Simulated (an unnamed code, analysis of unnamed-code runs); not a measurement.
# The vacancy V_H (site 1) in BeH2 (Ibam) at charge 0

Aim: the structure, spin and electronic states of V_H (site 1) in BeH2 (Ibam) with charge 0. The model is a cell of 36 host atoms with 1 H taken out.

Calculated with the unnamed code; plane-wave PAW DFT, PBEsol; relaxation and single points of a defect supercell.

### Step 1. The starting structure

The cell holds 35 atoms: 12 Be and 23 H. Cell: a = 7.987 Å, b = 6.113 Å, c = 6.113 Å, α = 76.1°, β = 70.9°, γ = 70.9°. It derives from BeH2 (space group Ibam). Nearest the centre at fractional (0.415, 0.064, 0.756): Be3 at 1.43 Å, Be1 at 1.44 Å, H8 at 2.13 Å, H10 at 2.32 Å, H30 at 2.33 Å, H12 at 2.38 Å, H17 at 2.41 Å, H15 at 2.48 Å.

Structure file:

```xyz
35
Lattice="7.9867 0.0000 0.0000 1.9967 -4.3787 3.7689 1.9967 -4.3787 -3.7689" Properties=species:S:1:pos:R:3 pbc="T T T"
Be    3.9933   -4.3787   -1.8844
Be    3.9933   -4.3787    1.8844
Be    6.4641   -7.2853    0.0000
Be    3.5192   -2.9066    0.0000
Be    4.4674   -5.8507    0.0000
Be    1.5226   -1.4721    0.0000
H     4.9543   -5.1629    1.1608
H     4.9543   -5.1629   -1.1608
H     3.0324   -5.1629    2.6081
H     4.9543   -3.5945    2.6081
H     4.9562   -2.8000    0.0000
H     5.0272   -7.1787    0.0000
H     3.0305   -5.9574    0.0000
H     2.9595   -1.5787    0.0000
H     3.0324   -5.1629   -2.6081
H     3.0324   -3.5945    1.1608
H     3.0324   -3.5945   -1.1608
Be    7.9867   -4.3787   -1.8844
Be    7.9867   -4.3787    1.8844
Be   10.4574   -7.2853    0.0000
Be    7.5125   -2.9066    0.0000
Be    8.4608   -5.8507    0.0000
Be    5.5159   -1.4721    0.0000
H     8.9476   -5.1629    1.1608
H     8.9476   -5.1629   -1.1608
H     7.0257   -5.1629    2.6081
H     8.9476   -3.5945    2.6081
H     8.9495   -2.8000    0.0000
H     9.0205   -7.1787    0.0000
H     7.0238   -5.9574    0.0000
H     6.9528   -1.5787    0.0000
H     7.0257   -5.1629   -2.6081
H     8.9476   -3.5945   -2.6081
H     7.0257   -3.5945    1.1608
H     7.0257   -3.5945   -1.1608
```

The host's dielectric constants go in as inputs: (3.63, 3.74, 3.59) for the electrons alone, (4.37, 5.16, 5.26) with the ions, from a response run on this crystal (DFPT, PBEsol) at that run's own cell.

The cell's shortest repeat is 6.1 Å.

The run is spin-polarised, with the moment locked to 1 μB.

### Step 2. Relaxation, PBEsol

Each atom starts 0.03 Å or so off its site in a random direction. Forces are taken at the zone centre alone. The electron count is odd, so at least one spin is unpaired; this run locks the moment at 1 μB.

Input file q0_M1.relax_smeared/input.yaml:

```yaml
crystal:
  lattice:
    - [3.99332615, 0.0, 0.0]
    - [1.99666308, -4.37867977, 3.76888608]
    - [1.99666308, -4.37867977, -3.76888608]
  atoms:
    - { symbol: Be, position: [0.5, 0.25, 0.75] }
    - { symbol: Be, position: [0.5, 0.75, 0.25] }
    - { symbol: Be, position: [0.78681877, 0.8319065, 0.8319065] }
    - { symbol: Be, position: [0.54936823, 0.3319065, 0.3319065] }
    - { symbol: Be, position: [0.45063177, 0.6680935, 0.6680935] }
    - { symbol: Be, position: [0.21318123, 0.1680935, 0.1680935] }
    - { symbol: H, position: [0.65108562, 0.74354603, 0.43555533] }
    - { symbol: H, position: [0.65108562, 0.43555533, 0.74354603] }
    - { symbol: H, position: [0.16981302, 0.93555533, 0.24354603] }
    - { symbol: H, position: [0.83018698, 0.75645397, 0.06444467] }
    - { symbol: H, position: [0.92138069, 0.31972914, 0.31972914] }
    - { symbol: H, position: [0.43916103, 0.81972914, 0.81972914] }
    - { symbol: H, position: [0.07861931, 0.68027086, 0.68027086] }
    - { symbol: H, position: [0.56083897, 0.18027086, 0.18027086] }
    - { symbol: H, position: [0.16981302, 0.24354603, 0.93555533] }
    - { symbol: H, position: [0.83018698, 0.06444467, 0.75645397] }
    - { symbol: H, position: [0.34891438, 0.56444467, 0.25645397] }
    - { symbol: H, position: [0.34891438, 0.25645397, 0.56444467] }
  supercell: [2, 1, 1]
  defects: [{ vacancy: 15 }]
basis:
  ecutwfc: 420
  xc_grid: 2
hamiltonian:
  xc: pbesol
kpoints:
  mp_grid: { grid: [1, 1, 1] }
magnetization:
  spin_polarized: true
  initial_magnetization: 1
  spin_locking: { lock_magnetization: hard }
scf:
  occupations: { method: fermi_dirac, width: 0.01 }
  max_iter: 100
output:
  forces: true
  charged_corrections: { epsilon: [3.63, 3.74, 3.59], static_epsilon: [4.37, 5.16, 5.26] }
relax:
  f_tol: 0.01
  max_steps: 80
  random_displacement: { amplitude: 0.03, seed: 8 }
checkpoint:
  write: "../q0_M1.relax_smeared.run"
  compress: false
  write_wavefunctions: true
  write_every: 100000
```

The run is started by

```bash
$ dft run input.yaml --threads 4 --pin off --max-ram 7536MiB --backend cpu --events-out ev --progress --plain --runs-dir out
```

Numbers of over 12 decimals in the logs are rounded to 6 here.

What it wrote:

```text
[... repeated set-up lines and file paths are left out, and long positions are rounded to six places ...]
Engine: dft, x86_64-unknown-linux-gnu
Pseudopotentials: kind: paw
Pseudopotential: Be, paw, valence charge 2, recommended cutoff 420 eV (normal), Be.paw
Pseudopotential: H, paw, valence charge 1, recommended cutoff 420 eV (normal), H.paw
Functional definition: PBEsol
  exchange = pbesol_x
  correlation = pbesol_c
Crystal: 35 atoms, lattice volume = 263.603 Å³
Basis set: ecut = 420 eV, 5163 PW (Γ), exchange–correlation on 108×90×90 points (8 copies of the dense FFT grid, shifted against one another)
Bands: 59, of which v1, the nominal top of the filled ones, is band 24 counted from 1 (23 counted from 0)
Symmetry: 1 space group operations
k-points: 1
Non-local potential: Be, projectors of the file, l = 0: 2, l = 1: 2, l = 2: 1
Non-local potential: H, projectors of the file, l = 0: 2, l = 1: 1
PAW form: soft (Blöchl's): semilocal exchange-correlation on the pseudo side does not see the compensation charge
PAW frozen core: Be, regenerated for the run's functional, and the local potential with it (the file was generated under x = pbe(κ = 0.804, μ = 0.219515), c = pbe(β = 0.066725))
PAW one-centre angular grid: Be, 110 points (default); XC on 64 Gauss nodes
PAW one-centre angular grid: H, 110 points (default); XC on 64 Gauss nodes
Initial density: superposition of atomic densities (chi_scale 0.1, normalization cell, long waves kept (reshape's long-wave potential 0.03 eV rms))
Starting moments: Σ|m| = 1 μB on 35 of 35 sites
Initial wavefunctions: pseudopotential atomic-orbital guess
Functional: x = pbesol(κ = 0.804, μ = 0.123457), c = pbesol(β = 0.046)
SCF iter   1: F=—  HF=-1450.194289 eV  |F-HF|=—  |Δ(HF+E_count)|=         —  Δρ=4.36e-2 (↑4.09e-2 ↓4.36e-2)  dr2=1.61e1  dr2_m=9.21e-2  M=1.000 μB ∫|m|=1.015 μB  β_m=0.30  ethr=3.10e-3  ⟨swp⟩=9.0  Hψ=608  notcnv=0  defer=8
preconditioner: auto → Resta (q_TF=auto, 2.047 Å⁻¹)  ε∞=2.6  [insulator: Δε(μ)=1.953 eV  Ē_g=12.247 eV  σ=0.010 eV  W_gap=1.00  n_scr=34 (ndim 8)  ℏωp=15.7 eV  f_vac=0.000  D(μ)=0.00/eV (n_scr^D=0)  ε∞_Penn≈2.6]
spin=Collinear: Resta preconditioning applied to the charge; magnetization (m = ρ↑ − ρ↓) channel mixes plain (no charge-response kernel on spin).
SCF iter   2: F=—  HF=-1447.461740 eV  |F-HF|=—  |Δ(HF+E_count)|=    2.73e0  Δρ=3.03e-2 (↑2.84e-2 ↓3.03e-2)  dr2=8.08e0  dr2_m=5.27e-2  M=1.000 μB ∫|m|=1.017 μB  β_m=0.65  ethr=3.10e-3  ⟨swp⟩=3.0  Hψ=190  notcnv=0  defer=48
SCF iter   3: F=—  HF=-1444.872657 eV  |F-HF|=—  |Δ(HF+E_count)|=    2.59e0  Δρ=2.24e-3 (↑2.24e-3 ↓2.05e-3)  dr2=3.01e-2  dr2_m=4.60e-4  M=1.000 μB ∫|m|=1.063 μB  β_m=0.82  ethr=3.10e-3  ⟨swp⟩=2.0  Hψ=161  notcnv=0  defer=49
SCF iter   4: F=—  HF=-1444.893358 eV  |F-HF|=—  |Δ(HF+E_count)|=   2.07e-2  Δρ=4.41e-4 (↑4.41e-4 ↓4.10e-4)  dr2=2.40e-3  dr2_m=2.71e-5  M=1.000 μB ∫|m|=1.070 μB  β_m=0.91  ethr=6.40e-5  ⟨swp⟩=3.0  Hψ=198  notcnv=0  defer=56
SCF iter   5: F=—  HF=-1444.895736 eV  |F-HF|=—  |Δ(HF+E_count)|=   2.38e-3  Δρ=7.34e-5 (↑6.77e-5 ↓7.34e-5)  dr2=6.77e-5  dr2_m=5.36e-7  M=1.000 μB ∫|m|=1.072 μB  β_m=0.92  ethr=5.12e-6  ⟨swp⟩=2.0  Hψ=124  notcnv=0  defer=56
SCF iter   6: F=—  HF=-1444.895796 eV  |F-HF|=—  |Δ(HF+E_count)|=   6.04e-5  Δρ=1.80e-5 (↑1.73e-5 ↓1.80e-5)  dr2=3.83e-6  dr2_m=7.25e-8  M=1.000 μB ∫|m|=1.072 μB  β_m=0.96  ethr=1.44e-7  ⟨swp⟩=2.0  Hψ=110  notcnv=0  defer=56
SCF iter   7: F=-1444.895803 eV  HF=-1444.895803 eV  |F-HF|=8.57e-8  |Δ(HF+E_count)|=   6.28e-6  Δρ=2.84e-6 (↑2.75e-6 ↓2.84e-6)  dr2=1.03e-7  dr2_m=1.47e-9  M=1.000 μB ∫|m|=1.072 μB  ethr=5.32e-9  ⟨swp⟩=3.0  Hψ=220  notcnv=0
SCF 1 converged in 7 iterations: F = -1444.895803 eV  dr2 = 1.03e-7
  greatest PAW one-centre occupation: 0.399 electrons in one spin orbital (limit 2), on the Be atom at site 0 (counted from 0), in its partial waves of l = 0
relax step   1: F+E_penalty+E_count = -1444.89580285 eV  Δ(F+E_penalty+E_count) = +0.000e0 eV  max|allowed force component| = 6.826e-1 eV/Å  Δτ_max = 0.0000 Å  (7 SCF iters, dr2 threshold 2.50e-6 eV, accepted)
[... the SCF cycles and remarks between the steps are left out from here to the last step ...]
relax step   2: F+E_penalty+E_count = -1445.10200844 eV  Δ(F+E_penalty+E_count) = -2.062e-1 eV  max|allowed force component| = 2.707e-1 eV/Å  Δτ_max = 0.0952 Å  (6 SCF iters, dr2 threshold 2.91e-5 eV, accepted)
relax step   3: F+E_penalty+E_count = -1445.14844639 eV  Δ(F+E_penalty+E_count) = -4.644e-2 eV  max|allowed force component| = 4.649e-2 eV/Å  Δτ_max = 0.0415 Å  (6 SCF iters, dr2 threshold 4.58e-6 eV, accepted)
relax step   4: F+E_penalty+E_count = -1445.15181031 eV  Δ(F+E_penalty+E_count) = -3.364e-3 eV  max|allowed force component| = 3.014e-2 eV/Å  Δτ_max = 0.0176 Å  (6 SCF iters, dr2 threshold 1.35e-7 eV, accepted)
relax step   5: F+E_penalty+E_count = -1445.15216055 eV  Δ(F+E_penalty+E_count) = -3.502e-4 eV  max|allowed force component| = 6.210e-2 eV/Å  Δτ_max = 0.1255 Å  (7 SCF iters, accepted)
relax step   6: F+E_penalty+E_count = -1445.15600556 eV  Δ(F+E_penalty+E_count) = -3.845e-3 eV  max|allowed force component| = 1.832e-2 eV/Å  Δτ_max = 0.0390 Å  (5 SCF iters, dr2 threshold 1.62e-6 eV, accepted)
relax step   7: F+E_penalty+E_count = -1445.15698191 eV  Δ(F+E_penalty+E_count) = -9.763e-4 eV  max|allowed force component| = 6.477e-2 eV/Å  Δτ_max = 0.0717 Å  (7 SCF iters, accepted)
relax step   8: F+E_penalty+E_count = -1445.16036140 eV  Δ(F+E_penalty+E_count) = -3.379e-3 eV  max|allowed force component| = 5.262e-2 eV/Å  Δτ_max = 0.0612 Å  (6 SCF iters, dr2 threshold 3.65e-7 eV, accepted)
relax step   9: F+E_penalty+E_count = -1445.16462898 eV  Δ(F+E_penalty+E_count) = -4.268e-3 eV  max|allowed force component| = 1.216e-1 eV/Å  Δτ_max = 0.1924 Å  (6 SCF iters, dr2 threshold 1.83e-6 eV, accepted)
relax step  10: F+E_penalty+E_count = -1445.16758185 eV  Δ(F+E_penalty+E_count) = -2.953e-3 eV  max|allowed force component| = 8.362e-2 eV/Å  Δτ_max = 0.0490 Å  (5 SCF iters, dr2 threshold 9.75e-6 eV, accepted)
relax step  11: F+E_penalty+E_count = -1445.17047396 eV  Δ(F+E_penalty+E_count) = -2.892e-3 eV  max|allowed force component| = 2.841e-2 eV/Å  Δτ_max = 0.1090 Å  (6 SCF iters, dr2 threshold 3.31e-6 eV, accepted)
relax step  12: F+E_penalty+E_count = -1445.17074961 eV  Δ(F+E_penalty+E_count) = -2.756e-4 eV  max|allowed force component| = 1.784e-2 eV/Å  Δτ_max = 0.0387 Å  (6 SCF iters, accepted)
SCF iter   1: F=—  HF=-1445.171198 eV  |F-HF|=—  |Δ(HF+E_count)|=         —  Δρ=3.36e-4 (↑3.06e-4 ↓3.36e-4)  dr2=7.55e-4  dr2_m=2.63e-6  M=1.000 μB ∫|m|=1.067 μB  β_m=0.30  ethr=1.62e-5  ⟨swp⟩=5.5  Hψ=345  notcnv=0  defer=56
SCF iter   2: F=—  HF=-1445.171104 eV  |F-HF|=—  |Δ(HF+E_count)|=   9.38e-5  Δρ=2.37e-4 (↑2.14e-4 ↓2.37e-4)  dr2=3.54e-4  dr2_m=1.51e-6  M=1.000 μB ∫|m|=1.067 μB  β_m=0.63  ethr=1.61e-6  ⟨swp⟩=1.0  Hψ=136  notcnv=0  defer=56
SCF iter   3: F=—  HF=-1445.171026 eV  |F-HF|=—  |Δ(HF+E_count)|=   7.85e-5  Δρ=1.38e-5 (↑1.20e-5 ↓1.38e-5)  dr2=1.47e-6  dr2_m=4.99e-8  M=1.000 μB ∫|m|=1.067 μB  β_m=0.70  ethr=7.54e-7  ⟨swp⟩=2.5  Hψ=109  notcnv=0  defer=56
SCF iter   4: F=—  HF=-1445.171028 eV  |F-HF|=—  |Δ(HF+E_count)|=   1.96e-6  Δρ=3.02e-6 (↑2.92e-6 ↓3.02e-6)  dr2=9.27e-8  dr2_m=4.85e-9  M=1.000 μB ∫|m|=1.067 μB  β_m=0.80  ethr=2.13e-10  ⟨swp⟩=4.0  Hψ=250  notcnv=0
SCF iter   5: F=-1445.171028 eV  HF=-1445.171028 eV  |F-HF|=3.86e-9  |Δ(HF+E_count)|=   4.53e-8  Δρ=6.85e-7 (↑6.85e-7 ↓6.54e-7)  dr2=4.01e-9  dr2_m=2.37e-10  M=1.000 μB ∫|m|=1.067 μB  ethr=1.97e-10  ⟨swp⟩=2.0  Hψ=235  notcnv=0
SCF 13 converged in 5 iterations: F = -1445.171028 eV  dr2 = 4.01e-9
relax step  13: F+E_penalty+E_count = -1445.17102780 eV  Δ(F+E_penalty+E_count) = -2.782e-4 eV  max|allowed force component| = 4.050e-3 eV/Å  Δτ_max = 0.0086 Å  (5 SCF iters, accepted)
NSCF: frozen V_eff on 1 k-points
the band table was solved once a step of the walk had ended and its energy, with any forces and stress, was formed, with the checks that follow a solve (630 applications of the Hamiltonian). They found nothing against the state; [...]
SCF converged after 5 iterations
Magnetization: 1.0000 μB (24.0000 up, 23.0000 down)
Absolute magnetization: 1.0681 μB (∫|ρ↑−ρ↓|, with the PAW one-centre terms)
Spin contamination: 0.0025 ħ² per cell (⟨S²⟩ above its minimum at these occupations)
Per-site moments (μB) at R_I (Å): [(0.042154, 0.590028), (0.000734789, 0.591166), (0.041723, 0.587013), [... 32 left out ...]
Free energy (F): -1445.171028 eV
Harris-Foulkes:  -1445.171028 eV  (|F-HF|=3.86e-9)
Internal energy: -1445.171028 eV  (E = F + TS)
E sigma→0 (E₀):  -1445.171028 eV
Fermi energy:    1.909899 (↑ 2.760522, ↓ 0.609242) eV
--- Per-component energies (eV) ---
  E_band       = -163.670294
  E_kinetic    = 544.485579
  E_local      = -487.752313  (includes V_loc(G=0)·N_el)
  E_nonlocal   = 90.599217
  E_hartree    = 111.452206
  E_xc         = -429.754067
  E_vxc        = -502.774090  (∫ρ·V_xc dr)
  E_paw        = -698.321132  (= ΣΔE_a)
  E_vpaw       = -31.103924  (= ΣTr[D̂ρ^β])
  E_aug_tail   = -0.029150  (compensation charges beyond the density's cutoff)
  E_ewald      = -575.965744
  E_core_change = 0.114376  (= ΣΔE_core)
  E_smearing   = -0.000000  (= −TS)
  E_closure    = -0.000000  (closes the sum)
  Σ components = -1445.171028   (vs F -1445.171028, Δ=0.00e0)
--- Forces (eV/Å), atoms counted from 1 ---
  atom   1  Be     0.00165805    -0.00204674    -0.00154072
  atom   2  Be    -0.00011262     0.00073931    -0.00293116
  atom   3  Be    -0.00330076     0.00238400    -0.00231248
  atom   4  Be     0.00026613    -0.00208389    -0.00041508
  atom   5  Be     0.00340622    -0.00336298    -0.00249077
  atom   6  Be     0.00033080     0.00003706    -0.00160227
  atom   7  H     -0.00265890    -0.00008970     0.00242619
  atom   8  H     -0.00115012     0.00244908    -0.00054705
  atom   9  H     -0.00005995    -0.00138296     0.00133945
  atom  10  H     -0.00011986     0.00083710     0.00177945
  atom  11  H     -0.00068485    -0.00171055    -0.00081035
  atom  12  H     -0.00180300     0.00384110     0.00405031
  atom  13  H      0.00033059     0.00023788     0.00069219
  atom  14  H     -0.00059977    -0.00001563     0.00036729
  atom  15  H     -0.00067044     0.00195187     0.00025335
  atom  16  H      0.00048614    -0.00163670     0.00051905
  atom  17  H     -0.00019235     0.00282969    -0.00028253
  atom  18  Be    -0.00027454     0.00014491    -0.00072317
  atom  19  Be     0.00002357     0.00068602     0.00091610
  atom  20  Be    -0.00028288    -0.00043349    -0.00012205
  atom  21  Be    -0.00064685    -0.00026706    -0.00021181
  atom  22  Be     0.00030522     0.00022490    -0.00090470
  atom  23  Be    -0.00055450    -0.00070948     0.00000484
  atom  24  H      0.00088370    -0.00003223    -0.00057341
  atom  25  H     -0.00002469    -0.00024554     0.00150193
  atom  26  H      0.00025644    -0.00081682     0.00054536
  atom  27  H      0.00135064    -0.00008723     0.00140490
  atom  28  H     -0.00009347    -0.00104529    -0.00098064
  atom  29  H      0.00087553     0.00051326    -0.00081148
  atom  30  H      0.00014985    -0.00124371     0.00297750
  atom  31  H     -0.00023817    -0.00098848     0.00015613
  atom  32  H      0.00059270     0.00132677    -0.00020572
  atom  33  H      0.00052901     0.00155101    -0.00030654
  atom  34  H      0.00137665    -0.00138101    -0.00023454
  atom  35  H      0.00064906    -0.00016712    -0.00092814
  max |Σ_I F_I| component: 7.36e-6 eV/Å
--- Band table (eV) ---
  k-point 0 ↑: bands = ["-8.1285", "-6.4036", "-5.6175", "-5.5549", [... 51 left out ...] "11.5270", "11.7502", "12.1531", "12.2981"]
  k-point 0 ↓: bands = ["-8.0739", "-6.3509", "-5.5872", "-5.5126", [... 51 left out ...] "11.6211", "11.8046", "12.2459", "12.4328"]
--- Relaxed structure (13 steps of the walk, 13 accepted, 0 SCFs on fresh bases) ---
  F+E_penalty+E_count = -1445.17102780 eV   max|allowed force component| = 4.050e-3 eV/Å
  atoms:
    - { symbol: Be, position: [0.236885, 0.227628, 0.754194] }
    - { symbol: Be, position: [0.256475, 0.768911, 0.253240] }
    - { symbol: Be, position: [0.385476, 0.817549, 0.840013] }
    - { symbol: Be, position: [0.276379, 0.333805, 0.335645] }
    - { symbol: Be, position: [0.227435, 0.649078, 0.667892] }
    - { symbol: Be, position: [0.106639, 0.180376, 0.162125] }
    - { symbol: H, position: [0.327385, 0.763757, 0.450940] }
    - { symbol: H, position: [0.333712, 0.403054, 0.704482] }
    - { symbol: H, position: [0.086972, 0.946878, 0.253296] }
    - { symbol: H, position: [0.422383, 0.775507, 0.067455] }
    - { symbol: H, position: [0.459999, 0.324905, 0.314630] }
    - { symbol: H, position: [0.230729, 0.733307, 0.872314] }
    - { symbol: H, position: [0.041445, 0.669066, 0.686197] }
    - { symbol: H, position: [0.273610, 0.233987, 0.138348] }
    - { symbol: H, position: [0.067175, 0.240529, 0.933528] }
    - { symbol: H, position: [0.171976, 0.578464, 0.290227] }
    - { symbol: H, position: [0.178374, 0.213796, 0.552030] }
    - { symbol: Be, position: [0.747777, 0.237760, 0.754045] }
    - { symbol: Be, position: [0.751662, 0.763573, 0.243324] }
    - { symbol: Be, position: [0.894886, 0.824602, 0.830565] }
    - { symbol: Be, position: [0.772565, 0.341023, 0.334532] }
    - { symbol: Be, position: [0.724135, 0.669715, 0.662640] }
    - { symbol: Be, position: [0.606932, 0.176289, 0.166724] }
    - { symbol: H, position: [0.828746, 0.756199, 0.433868] }
    - { symbol: H, position: [0.824063, 0.431793, 0.735911] }
    - { symbol: H, position: [0.583318, 0.942541, 0.240682] }
    - { symbol: H, position: [0.919846, 0.761966, 0.064469] }
    - { symbol: H, position: [0.957032, 0.330660, 0.311827] }
    - { symbol: H, position: [0.721204, 0.810506, 0.827870] }
    - { symbol: H, position: [0.539172, 0.703353, 0.670356] }
    - { symbol: H, position: [0.778219, 0.196101, 0.170527] }
    - { symbol: H, position: [0.579646, 0.240452, 0.933524] }
    - { symbol: H, position: [0.917290, 0.059354, 0.755501] }
    - { symbol: H, position: [0.667863, 0.576355, 0.264290] }
    - { symbol: H, position: [0.671843, 0.246324, 0.562586] }
```

Run time: 11 s. Hardware: 4 threads of Intel Xeon Platinum 8488C (Sapphire Rapids), shared host; peak memory 0.54 GiB.

Step by step:

```tsv
step	energy less that of the first step (eV)	largest force component (eV/Å)
1	0.0000	0.6826
2	-0.2062	0.2707
3	-0.2526	0.0465
4	-0.2560	0.0301
5	-0.2564	0.0621
6	-0.2602	0.0183
7	-0.2612	0.0648
8	-0.2646	0.0526
9	-0.2688	0.1216
10	-0.2718	0.0836
11	-0.2747	0.0284
12	-0.2749	0.0178
13	-0.2752	0.0040
```

The atoms that moved most (Å, from the sites as typed, ahead of the random displacement, the mean shift of all atoms taken out):

```tsv
atom	dx	dy	dz	length
H12	0.026	0.147	-0.524	0.544
H14	-0.027	-0.053	0.361	0.366
H8	-0.073	0.312	0.025	0.322
H17	-0.075	0.240	-0.114	0.276
H16	0.080	-0.211	-0.074	0.237
Be1	-0.137	0.078	-0.100	0.187
H7	0.090	-0.157	0.018	0.182
H10	0.106	-0.098	0.061	0.157
```

The relaxed structure:

```xyz
35
Lattice="7.9867 0.0000 0.0000 1.9967 -4.3787 3.7689 1.9967 -4.3787 -3.7689" Properties=species:S:1:pos:R:3 pbc="T T T"
Be    3.8523   -4.2991   -1.9846
Be    4.0893   -4.4757    1.9435
Be    6.3883   -7.2579   -0.0847
Be    3.5440   -2.9313   -0.0069
Be    4.4460   -5.7666   -0.0709
Be    1.5355   -1.4997    0.0688
H     5.0401   -5.3188    1.1790
H     4.8766   -4.8495   -1.1360
H     3.0910   -5.2552    2.6140
H     5.0565   -3.6911    2.6686
H     4.9508   -2.8003    0.0387
H     5.0486   -7.0305   -0.5239
H     3.0370   -5.9343   -0.0646
H     2.9287   -1.6303    0.3605
H     2.8807   -5.1408   -2.6118
H     3.1080   -3.8037    1.0863
H     2.9537   -3.3533   -1.2748
Be    7.9525   -4.3428   -1.9458
Be    8.0137   -4.4089    1.9608
Be   10.4520   -7.2474   -0.0225
Be    7.5191   -2.9580    0.0245
Be    8.4437   -5.8340    0.0267
Be    5.5322   -1.5019    0.0360
H     8.9951   -5.2109    1.2148
H     8.9130   -5.1130   -1.1462
H     7.0213   -5.1810    2.6452
H     8.9966   -3.6187    2.6288
H     8.9263   -2.8132    0.0710
H     9.0313   -7.1739   -0.0654
H     7.0490   -6.0150    0.1244
H     6.9474   -1.6053    0.0964
H     6.9735   -5.1405   -2.6121
H     8.9531   -3.5680   -2.6237
H     7.0125   -3.6809    1.1761
H     6.9809   -3.5420   -1.1920
```

The largest force component ends at 0.0041 eV/Å, within the tolerance of 0.01 eV/Å. The energy fell by 0.28 eV, counted from the randomly displaced start.

The atoms nearest to the centre after the run:

```tsv
atom	distance (Å)
Be1	1.449
Be3	1.542
H8	1.936
H30	2.218
H10	2.265
H17	2.416
H35	2.473
H32	2.543
H29	2.544
H14	2.544
H15	2.587
```

[end of part 1 of 2]

[Logs are printed without paths, hosts, clocks, repeated set-up lines and the standing remarks that a program may print on its own settings, such as how far it seeks lower states.]

[Hosts, paths, dates, database ids (printed as entryN), source tags and the programs' standing remarks are cut or masked in the printed files.]

[A defect's name tells the site on which it was built; relaxed atoms can leave that site.]

[For some hosts the program warned that the k-mesh of the response run may be too coarse for force constants and the static dielectric constant; such warnings are not shown here.]
